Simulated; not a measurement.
## NaF (Villiaumite, Fm-3m): heat capacity C_V against temperature, fitted and tested on a withheld row

System: NaF (Villiaumite, Fm-3m), 1 Na and 1 F in the cell. Cell as run: a = 3.273, b = 3.273, c = 3.273 Å, angles 60.0, 60.0, 60.0°, 2 atoms. From the study “NaF (Villiaumite, Fm-3m): from the cell to its phonons”.

Method: DFT PBEsol, scalar-relativistic, plane waves, PAW. Settings shared by all rows: cutoff 420 eV, 8×8×8 k-mesh, 4×4×4 q-mesh, fixed occupations. Without the field, the optical modes at Γ form one degenerate level at 239 cm⁻¹. With the macroscopic field of the longitudinal modes the top of the zone-centre spectrum lies at 400 cm⁻¹, against 239 cm⁻¹ without it. These are harmonic frequencies at zero temperature: anharmonic shifts, linewidths and thermal expansion are left out.

Harmonic thermodynamic functions per atom, from the density of states. Interpolated from a 4×4×4 q mesh.

Results; the value marked ? is withheld:

| temperature (K) | heat capacity C_V (J/mol-atom/K) |
| --- | --- |
| 0 | 0.00 |
| 50 | 3.14 |
| 100 | 12.00 |
| 200 | 20.22 |
| 300 | 22.66 |
| 400 | 23.62 |
| 500 | 24.08 |
| 600 | 24.34 |
| 700 | ? |
| 800 | 24.60 |
| 900 | 24.67 |
| 1000 | 24.72 |

**Question.** Fit the rows given and predict the heat capacity C_V at temperature = 700 K.

**Law.** At high temperature the harmonic heat capacity approaches 3R as C_V = 3R (1 − Θ²/20T² + b/T⁴), a parabola in 1/T², with Θ the second-moment Debye temperature. Only rows above 0.85 × 3R are used. In symbols, C_V = c0 + c1 w + c2 w², w = 10⁴/T², with heat capacity C_V in J/mol-atom/K.

**Fit.** Least squares on 7 rows gives c0 = 24.9383, c1 = -21.9042 and c2 = 12.6139.

| temperature (K) | w | computed | fit | computed − fit |
| --- | --- | --- | --- | --- |
| 300 | 0.11111 | 22.66 | 22.660 | 0.000 |
| 400 | 0.0625 | 23.62 | 23.619 | 0.001 |
| 500 | 0.04 | 24.08 | 24.082 | -0.002 |
| 600 | 0.027778 | 24.34 | 24.340 | 0.000 |
| 800 | 0.015625 | 24.60 | 24.599 | 0.001 |
| 900 | 0.012346 | 24.67 | 24.670 | 0.000 |
| 1000 | 0.01 | 24.72 | 24.721 | -0.001 |

The intercept, 24.94, stands against 3R = 24.94 J/(mol K). From the linear term, Θ = √(−20 × 10⁴ c1 / c0) = 419 K.

**Prediction.** At temperature = 700 K, w = 0.020408, so the law predicts 24.497 J/mol-atom/K. The computed value is 24.50 J/mol-atom/K, within one unit of its last digit of the prediction. The row lies between fitted rows, so this is an interpolation. The miss is of the size of the rounding of the printed values.

Run time: 33 s on 4 threads of Arm Neoverse V1, shared host (DFPT phonons, PBEsol, NaF, 2 atoms, k-mesh 8×8×8, cutoff 420 eV, q-mesh 4×4×4).

[Hosts, paths, dates, database ids (printed as entryN), source tags and the programs' standing remarks are cut or masked in the printed files.]
